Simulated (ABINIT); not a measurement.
## Excitons of ZnSe (Stilleite) on ever denser meshes

Aim: follow the lowest exciton of ZnSe (Stilleite) as the mesh is refined.

Main program and level: ABINIT 10.8.3; PBE and many-body steps on it, plane waves.

## Step 1: Starting point

The structure is cubic, space group F-43m (No. 216). Conventional cell: a = 5.668 Å, b = 5.668 Å, c = 5.668 Å, α = 90.00°, β = 90.00°, γ = 90.00°. Nearest to Zn lie 4 Se at 2.45 Å. Se has 4 Zn at 2.45 Å nearest. Farther neighbours and most contacts between anions are not listed.

Structure file:

```cif
data_structure
_symmetry_space_group_name_H-M 'P 1'
_symmetry_Int_Tables_number 1
_cell_length_a 4.0076
_cell_length_b 4.0076
_cell_length_c 4.0076
_cell_angle_alpha 60.000
_cell_angle_beta 60.000
_cell_angle_gamma 60.000
_cell_volume 45.51
loop_
_atom_site_label
_atom_site_type_symbol
_atom_site_fract_x
_atom_site_fract_y
_atom_site_fract_z
_atom_site_occupancy
Zn1 Zn 0.00000 0.00000 0.00000 1
Se2 Se 0.25000 0.25000 0.25000 1
```

The cell and positions come from the Crystallography Open Database and are kept as given unless a step says otherwise.

## Step 2: Empty states on the mesh, 4×4×4 mesh, 133 bands

This step: ABINIT 10.8.3; DFT, PBE, plane waves, norm-conserving pseudopotentials.

The sums over transitions need many empty states on a uniform mesh; this step solves for them.

run.abi

```
acell 3*1.0 Angstrom
rprim 
  -0.000000000000 2.833800000000 2.833800000000
  2.833800000000 -0.000000000000 2.833800000000
  2.833800000000 2.833800000000 0.000000000000
ntypat 2
znucl 30 34
natom 2
typat 1 2
xred 
  0.000000000000 0.000000000000 0.000000000000
  0.250000000000 0.250000000000 0.250000000000
pp_dirpath "pseudos"
pseudos "Zn.upf, Se.upf"
ecut 48
ngkpt 4 4 4
nshiftk 1
shiftk 0 0 0
kptopt 1
chksymbreak 0
irdden 1
istwfk *1
nband 133
prtvol 0
optdriver 6
gwr_task "HDIAGO"
paral_kgb 0
occopt 1
indata_prefix "in"
outdata_prefix "out"
tmpdata_prefix "tmp"
```

Started as:

```console
OMP_NUM_THREADS=1 mpirun -n 8 abinit run.abi > log
```

Numbers of over 12 decimals in the logs are rounded to 6 here.

The program printed:

```text
.Version 10.8.3 of ABINIT. v10.8.2 released Aug 2026.

 Symmetries : space group F-4 3 m (#216); Bravais cF (face-center cubic)
[... echo of the input left out ...]
== DATASET  1 ==================================================================
-   mpi_nproc: 8, omp_nthreads: 1 (-1 if OMP is not activated)

--- !DatasetInfo
iteration_state: {dtset: 1, }
dimensions: {natom: 2, nkpt: 8, mband: 133, nsppol: 1, nspinor: 1, nspden: 1, mpw: 4910, }
cutoff_energies: {ecut:  48.0, pawecutdg:  -1.0, }
[...]
Direct band gap semiconductor
 Fundamental gap:     1.289 (eV)
   VBM:     4.164 (eV) at k: [ 0.0000E+00,  0.0000E+00,  0.0000E+00]
   CBM:     5.453 (eV) at k: [ 0.0000E+00,  0.0000E+00,  0.0000E+00]
 Direct gap:         1.289 (eV) at k: [ 0.0000E+00,  0.0000E+00,  0.0000E+00]

== END DATASET(S) ==============================================================
================================================================================

 -outvars: echo values of variables after computation  --------
           etotal      0.0000000000E+00
            nband         133
             nkpt           8
          spgroup         216
 [... the other variables as echoed above ...]

 Calculation completed.
```

Run time: 84 s. Hardware: 8 MPI ranks of Arm Neoverse V1, shared host; peak memory 11 GiB; 11 min of CPU time.

Numbers from this step:

- gap: 1.289 eV
- k of the valence top: 0, 0, 0
- k of the conduction bottom: 0, 0, 0
- least direct gap: 1.289 eV
- k points computed: 8
- lowest point of the top converged band, above the valence top: 88.1294 eV

On this mesh the gap is 1.289 eV.

The density comes from a self-consistent run that is not shown.

## Step 3: Screening, 4×4×4 mesh, 125 bands, screening to 163.3 eV

The RPA dielectric matrix is built and inverted for each q.

This step: RPA screening on PBE, plane waves, norm-conserving pseudopotentials.

run.abi: that of step 2 with these lines changed.

```diff
@@ -20,10 +20,11 @@
 chksymbreak 0
-irdden 1
 istwfk *1
-nband 133
-prtvol 0
-optdriver 6
-gwr_task "HDIAGO"
-paral_kgb 0
 occopt 1
+irdwfk 1
+optdriver 3
+nband 125
+ecuteps 6
+inclvkb 2
+awtr 1
+symchi 1
 indata_prefix "in"
```

The program printed:

```text
.Version 10.8.3 of ABINIT. v10.8.2 released Aug 2026.

 Symmetries : space group F-4 3 m (#216); Bravais cF (face-center cubic)
[... echo of the input left out ...]
== DATASET  1 ==================================================================
-   mpi_nproc: 8, omp_nthreads: 1 (-1 if OMP is not activated)

--- !DatasetInfo
iteration_state: {dtset: 1, }
dimensions: {natom: 2, nkpt: 8, mband: 125, nsppol: 1, nspinor: 1, nspden: 1, mpw: 4910, }
cutoff_energies: {ecut:  48.0, pawecutdg:  -1.0, }
[...]
--------------------------------------------------------------------------------
[... chi0 elements left out ...]
 For q-point:  0.000010 0.000020 0.000030
  dielectric constant =  13.5268
  dielectric constant without local fields =  14.4733

  Average fulfillment of the sum rule on Im[epsilon] for q-point    1 :     38.11  [%]
[... wings left out ...]
  q-point number  2        q = ( 0.250000, 0.000000, 0.000000) [r.l.u.]
--------------------------------------------------------------------------------
[... chi0 elements left out ...]
  Average fulfillment of the sum rule on Im[epsilon] for q-point    2 :     44.80  [%]

 [... 6 further q-points ...]
```

Wall time 30 s (8 MPI ranks); peak memory 2 GiB.

Numbers from this step:

- ε∞ with local fields, on this mesh, along the program's q direction: 13.53
- the same without local fields: 14.47
- plasma frequency: 36.51 eV
- plane waves in the screening matrix: 181

Local fields lower ε∞ by 7 %. On a Γ-centred mesh this coarse the value itself is usually too large, while a short band sum pulls it down.

## Step 4: Self-energy, 4×4×4 mesh, 125 bands, screening to 163.3 eV

The self-energy is evaluated for the states that the input lists, and the levels follow from it, in one-shot runs by the linearised quasiparticle equation.

This step: G0W0 on PBE, plane waves, norm-conserving pseudopotentials.

run.abi: that of step 3 with these lines changed.

```diff
@@ -23,8 +23,15 @@
 irdwfk 1
-optdriver 3
+optdriver 4
 nband 125
+gwcalctyp 0
+ecutsigx 48
+symsigma 1
+nkptgw 1
+kptgw 
+  0.0000000000 0.0000000000 0.0000000000
+bdgw 
+  20 26
 ecuteps 6
-inclvkb 2
-awtr 1
-symchi 1
+irdscr 1
+ppmodel 1
 indata_prefix "in"
```

The program printed:

```text
.Version 10.8.3 of ABINIT. v10.8.2 released Aug 2026.

 Symmetries : space group F-4 3 m (#216); Bravais cF (face-center cubic)
[... echo of the input left out ...]
== DATASET  1 ==================================================================
-   mpi_nproc: 8, omp_nthreads: 1 (-1 if OMP is not activated)

--- !DatasetInfo
iteration_state: {dtset: 1, }
dimensions: {natom: 2, nkpt: 8, mband: 125, nsppol: 1, nspinor: 1, nspden: 1, mpw: 4910, }
cutoff_energies: {ecut:  48.0, pawecutdg:  -1.0, }
[...]
24   9.979 -11.028  -6.246  -4.380   0.816  -0.226 -10.700   0.328  10.307
       25   9.979 -11.028  -6.246  -4.380   0.816  -0.226 -10.700   0.328  10.307
       26   9.979 -11.028  -6.246  -4.380   0.816  -0.226 -10.700   0.328  10.307

== END DATASET(S) ==============================================================
================================================================================

 -outvars: echo values of variables after computation  --------
           etotal      0.0000000000E+00
            nband         125
             nkpt           8
          spgroup         216
 [... the other variables as echoed above ...]

 Calculation completed.
```

The job ended after 4.9 s (8 MPI ranks; peak memory 1.6 GiB).

This step gave:

| Property | Result |
| --- | --- |
| G0W0 gap on the points computed | 2.009 eV |
| starting gap on the mesh | 1.289 eV |
| k of the valence top | 0, 0, 0 |
| k of the conduction bottom | 0, 0, 0 |
| least direct G0W0 gap on the computed points | 2.009 eV |

The gap on the mesh goes from 1.29 eV to 2.01 eV, a correction of +0.72 eV.

The gap opens by 0.720 eV; the next steps shift the empty bands rigidly by 0.720 eV.

## Step 5: Dielectric constant by perturbation theory

The response to a uniform field gives ε∞, a yardstick for the screening that GW builds on its mesh.

This step: DFT, PBE, linear response to an electric field, plane waves, norm-conserving pseudopotentials.

run.abi

```
acell 3*1.0 Angstrom
rprim 
  -0.000000000000 2.833800000000 2.833800000000
  2.833800000000 -0.000000000000 2.833800000000
  2.833800000000 2.833800000000 0.000000000000
ntypat 2
znucl 30 34
natom 2
typat 1 2
xred 
  0.000000000000 0.000000000000 0.000000000000
  0.250000000000 0.250000000000 0.250000000000
pp_dirpath "pseudos"
pseudos "Zn.upf, Se.upf"
ecut 48
ngkpt 8 8 8
nshiftk 1
shiftk 0.5 0.5 0.5
chksymbreak 0
ndtset 3
nband 22
occopt 1
istwfk *1
nstep 60
tolwfr1 1e-18
iscf2 -3
rfelfd2 2
kptopt2 2
getwfk2 1
tolwfr2 1e-18
rfelfd3 3
kptopt3 2
getwfk3 1
getddk3 2
tolvrs3 1e-08
rfdir 1 1 1
nqpt2 1
nqpt3 1
qpt 0 0 0
prtwf3 0
prtden 0
optforces1 0
optstress1 0
kptopt1 1
indata_prefix "in"
outdata_prefix "out"
tmpdata_prefix "tmp"
```

The program printed:

```text
.Version 10.8.3 of ABINIT. v10.8.2 released Aug 2026.

 DATASET    1 : space group F-4 3 m (#216); Bravais cF (face-center cubic)
[... echo of the input left out ...]
== DATASET  1 ==================================================================
-   mpi_nproc: 8, omp_nthreads: 1 (-1 if OMP is not activated)

--- !DatasetInfo
iteration_state: {dtset: 1, }
dimensions: {natom: 2, nkpt: 60, mband: 22, nsppol: 1, nspinor: 1, nspden: 1, mpw: 4915, }
cutoff_energies: {ecut:  48.0, pawecutdg:  -1.0, }
[...]
(from electric field response)
   if specified in the inputs, charge neutrality has been imposed
     j1       j2             matrix element
  dir pert dir pert     real part    imaginary part

[...]
2    2   3    4         0.0000000000         0.0000000000
   3    2   3    4        -2.0625618538         0.0000000000

== END DATASET(S) ==============================================================
================================================================================

 -outvars: echo values of variables after computation  --------
          spgroup         216
 [... the other variables as echoed above ...]

 Calculation completed.
```

It took 15 min on 8 MPI ranks; peak memory 2.1 GiB.

The field response gives a mean ε∞ of 7.39, which the model screening below takes as its input.

## Step 6: Excitons

Light makes an electron and a hole together. The Bethe-Salpeter equation adds their screened attraction and their exchange, in a window of bands around the gap.

This step: Bethe-Salpeter equation on PBE with a scissors shift, plane waves, norm-conserving pseudopotentials.

run.abi

```
acell 3*1.0 Angstrom
rprim 
  -0.000000000000 2.833800000000 2.833800000000
  2.833800000000 -0.000000000000 2.833800000000
  2.833800000000 2.833800000000 0.000000000000
ntypat 2
znucl 30 34
natom 2
typat 1 2
xred 
  0.000000000000 0.000000000000 0.000000000000
  0.250000000000 0.250000000000 0.250000000000
pp_dirpath "pseudos"
pseudos "Zn.upf, Se.upf"
ecut 48
ngkpt 4 4 4
nshiftk 1
shiftk 0 0 0
kptopt 1
chksymbreak 0
istwfk *1
occopt 1
irdwfk 1
optdriver 99
bs_calctype 1
mbpt_sciss 0.720 eV
bs_loband 20
nband 24
bs_exchange_term 1
bs_coulomb_term 11
bs_coupling 0
bs_algorithm 1
bs_freq_mesh 0 5 0.05 eV
zcut 0.1 eV
ecuteps 3
ecutwfn 24
inclvkb 2
irdscr 1
indata_prefix "in"
outdata_prefix "out"
tmpdata_prefix "tmp"
```

The program printed:

```text
.Version 10.8.3 of ABINIT. v10.8.2 released Aug 2026.

 Symmetries : space group F-4 3 m (#216); Bravais cF (face-center cubic)
[... echo of the input left out ...]
== DATASET  1 ==================================================================
-   mpi_nproc: 8, omp_nthreads: 1 (-1 if OMP is not activated)

--- !DatasetInfo
iteration_state: {dtset: 1, }
dimensions: {natom: 2, nkpt: 8, mband: 24, nsppol: 1, nspinor: 1, nspden: 1, mpw: 1759, }
cutoff_energies: {ecut:  24.0, pawecutdg:  -1.0, }
electrons: {nelect:   4.40000000E+01, charge:   0.00000000E+00, occopt:   1.00000000E+00, tsmear:   1.00000000E-02, }

 Exciton: Calculation of dielectric properties by solving the Bethe-Salpeter equation
 in frequency domain and reciprocal space on a transitions basis set.
 Based on a program developed by L. Reining, V. Olevano, F. Sottile,
 S. Albrecht, and G. Onida. Incorporated in ABINIT by M. Giantomassi.

.Using double precision arithmetic ; gwpc =  8

[... cell and pseudopotentials left out ...]
--------------------------------------------------------------------------------

 ==== K-mesh for the wavefunctions ====
 Number of points in the irreducible wedge :     8
[... list of points left out ...]
 Together with 24 symmetry operations and time-reversal symmetry
 yields    64 points in the full Brillouin Zone.

 ==== Q-mesh for the screening function ====
 Number of points in the irreducible wedge :     8
[... list of points left out ...]
 Together with 24 symmetry operations and time-reversal symmetry
 yields    64 points in the full Brillouin Zone.

 vcoul_init : cutoff-mode = AUXILIARY_FUNCTION
 q-points for optical limit:   1
     1)      0.000010    0.000020    0.000030
 setmesh: FFT mesh size selected  =    24x   24x   24
          total number of points  =        13824

 ==== Fundamental parameters for the solution of the Bethe-Salpeter equation: ====
 Algorithm: Direct diagonalization.
 Dimension of the v, W matrices,  npweps  = 65
 Cutoff for the wavefunctions,    npwwfn  = 1759
 Number of k-points in the IBZ,   nkibz   = 8
 Highest empty band included,     nband   = 24
 === Spin UP ===
 Number of resonant transitions          384
 Lowest occupied state                   20
 Highest occupied state                  22
 Lowest unoccupied state                 23
 Highest unoccupied state                24
 Minimum frequency [eV]           Emin    =   0.00
 Maximum frequency [eV]           Emax    =   5.00
 Frequency step [eV]              dE      =   0.05
 Lorentzian broadening [eV]       eta     =   0.10
 RPA L0 with KS energies and KS wavefunctions
 Scissors operator energy [eV] =          0.72
 Local fields effects (v term) included
 Excitonic effects (W term) included
 Full W_GG' included
 W is read from an external SCR file
 Resonant-only calculation (Hermitian case)

 Calculating epsilon_Macro(q-->0,w), along the following directions:
 q = (  0.984142  0.000000  0.000000) [r.l.u.]
 q = (  0.000000  0.984142  0.000000) [r.l.u.]
 q = (  0.000000  0.000000  0.984142) [r.l.u.]
 q = (  0.000000  0.852292  0.852292) [r.l.u.]
 q = (  0.852292  0.000000  0.852292) [r.l.u.]
 q = (  0.852292  0.852292  0.000000) [r.l.u.]
 Number of electrons calculated from density =   43.7550; Expected =   44.0000
 average of density, n =  0.142460
 r_s =    1.1878
 omega_plasma =   36.4085 [eV]

. Writing resonant excitonic Hamiltonian on file out_BSR; file size=   0.00 [Gb].
 Direct diagonalization of the resonant excitonic Hamiltonian, Matrix size= 384
. Using LAPACK sequential version.
 Excitonic eigenvalues in eV up to n=   32
   1.80153   1.80221   1.80244   3.61533   3.62957   3.62974   3.71517   3.72122
   3.72149   3.74151   3.74181   3.76483   3.76503   3.76514   3.76659   3.76664
   3.77173   3.77185   3.77196   3.93332   3.93340   3.95240   3.95380   3.95405
   3.95567   3.95659   3.95670   5.48361   5.50372   5.51019   5.52782   5.53222

 First excitonic eigenvalue=    1.80 [eV]
 Last  excitonic eigenvalue=   12.16 [eV]

 GW  direct gap       2.01  0.00 [eV]
 EXC direct gap       1.80  0.00 [eV]
 EXC binding energy   0.21  0.00 [eV]

 Excitonic eigenvalues up to the GW energy gap [eV]
  1 (  1.80  0.00)
  2 (  1.80  0.00)
  3 (  1.80  0.00)

 Macroscopic dielectric function:
 omega [eV] <KS_RPA_nlf>  <GW_RPA_nlf>  <BSE>
   0.0000  13.6003   0.0000  10.5771   0.0000  12.1067   0.0000
   0.0500  13.6097   0.0383  10.5800   0.0115  12.1112   0.0184
   0.1000  13.6379   0.0772  10.5886   0.0231  12.1249   0.0369
   0.1500  13.6854   0.1174  10.6030   0.0349  12.1477   0.0557
   0.2000  13.7530   0.1596  10.6232   0.0468  12.1800   0.0749
   0.2500  13.8417   0.2045  10.6495   0.0591  12.2219   0.0948
   0.3000  13.9531   0.2531  10.6819   0.0717  12.2739   0.1155
   0.3500  14.0891   0.3066  10.7206   0.0849  12.3362   0.1371
   0.4000  14.2522   0.3662  10.7660   0.0985  12.4095   0.1600
   0.4500  14.4458   0.4338  10.8184   0.1129  12.4945   0.1843

 Writing KS-RPA macroscopic dielectric function without local fields to file: out_RPA_NLF_MDF
 Writing GW-RPA macroscopic dielectric function without local fields to file: out_GW_NLF_MDF
 Writing EXC Macroscopic dielectric function to file: out_EXC_MDF

== END DATASET(S) ==============================================================
================================================================================

 -outvars: echo values of variables after computation  --------
           etotal      0.0000000000E+00
            nband          24
             nkpt           8
          spgroup         216
 [... the other variables as echoed above ...]

 Calculation completed.
```

It took 5.1 s on 8 MPI ranks; peak memory 0.64 GiB.

Numbers from this step:

| Quantity | Value |
| --- | --- |
| direct gap of the transition levels | 2.009 eV |
| transitions in the window | 384 |
| first strong exciton (over a fiftieth of the strongest listed) | 1.802 eV |
| lowest state | 1.802 eV |
| binding of the lowest state below the direct gap | 0.2075 eV |
| Coulomb term of one mesh cell | 0.2117 eV |

The binding is 0.98 times the screened Coulomb term of one mesh cell (0.21 eV), so it is not shown settled.

The lowest state lies at 1.802 eV, 0.207 eV under the direct gap.

Lines within 3 meV are set at the lowest of them, and the highest group, which the list may cut short, is left out. Lines of the exciton spectrum (strongest = 100):

```
position (eV)  lines merged  oscillator strength, relative
        1.802             3                            100
        3.615             1                             42
        3.630             2                             76
        3.715             1                            0.0
        3.721             2                            0.3
        3.741             2                            0.3
```

The ε₂ has structure finer than the step of the table below, so its rows give means over 0.2 eV, whole bins alone (the curve runs from 0 to 5 eV). Peaks (eV: height): BSE 1.80: 44.7, 3.65: 50.2; no electron-hole interaction 2.00: 36.7, 3.95: 39.5; Kohn-Sham, no shift 1.30: 36.4, 3.25: 38.4.

Mean over the three Cartesian directions of q; broadening 0.1 eV; transition window only. Limits: finite bands, cutoff and mesh; no spin-orbit coupling; coarse k mesh; exciton not shown settled in the k mesh. The ε₂ by photon energy; means over each step:

```
photon energy (eV)     BSE  no electron-hole interaction  Kohn-Sham, no shift
               0.2  0.0755                        0.0471                0.162
               0.4   0.161                        0.0991                0.372
               0.6   0.272                         0.162                0.728
               0.8   0.435                         0.248                 1.54
               1.0   0.711                         0.377                 4.43
               1.2    1.28                         0.598                 21.9
               1.4    2.84                          1.05                 18.8
               1.6    10.5                          2.29                 3.96
               1.8    34.7                          8.19                 1.65
               2.0    10.9                          28.6                 1.06
               2.2    3.10                          9.56                0.928
               2.4    1.64                          2.64                 1.03
               2.6    1.27                          1.36                 1.45
               2.8    1.32                          1.00                 2.67
               3.0    1.80                         0.968                 8.00
               3.2    3.35                          1.17                 30.7
               3.4    10.6                          1.80                 24.2
               3.6    40.7                          3.84                 7.45
               3.8    18.6                          15.4                 2.66
               4.0    8.60                          32.6                 1.65
               4.2    2.96                          17.3                 1.43
               4.4    1.69                          4.50                 1.64
               4.6    1.40                          2.10                 2.47
               4.8    1.53                          1.52                 5.53
```

[end of part 1 of 3]

[Paths, hosts, dates, memory and timing lines, banners, echoed tables and standing remarks are left out of the program output.]

[Logs are printed without paths, hosts, clocks, repeated set-up lines and the standing remarks that a program may print on its own settings, such as how far it seeks lower states.]

[Runs of the session that timed out or met a known fault of the program may be left out.]

[Hosts, paths, dates, database ids (printed as entryN), source tags and the programs' standing remarks are cut or masked in the printed files.]

[G0W0 gaps are taken among the corrected bands and points alone; a level outside them can change the order at an edge.]

[Where the unnamed code stands beside ABINIT at settings called matched, ABINIT's density can come from a denser mesh and the files from another edition; pairs whose starting gaps differed by over 0.03 eV were left out, so agreement reads better than it is.]
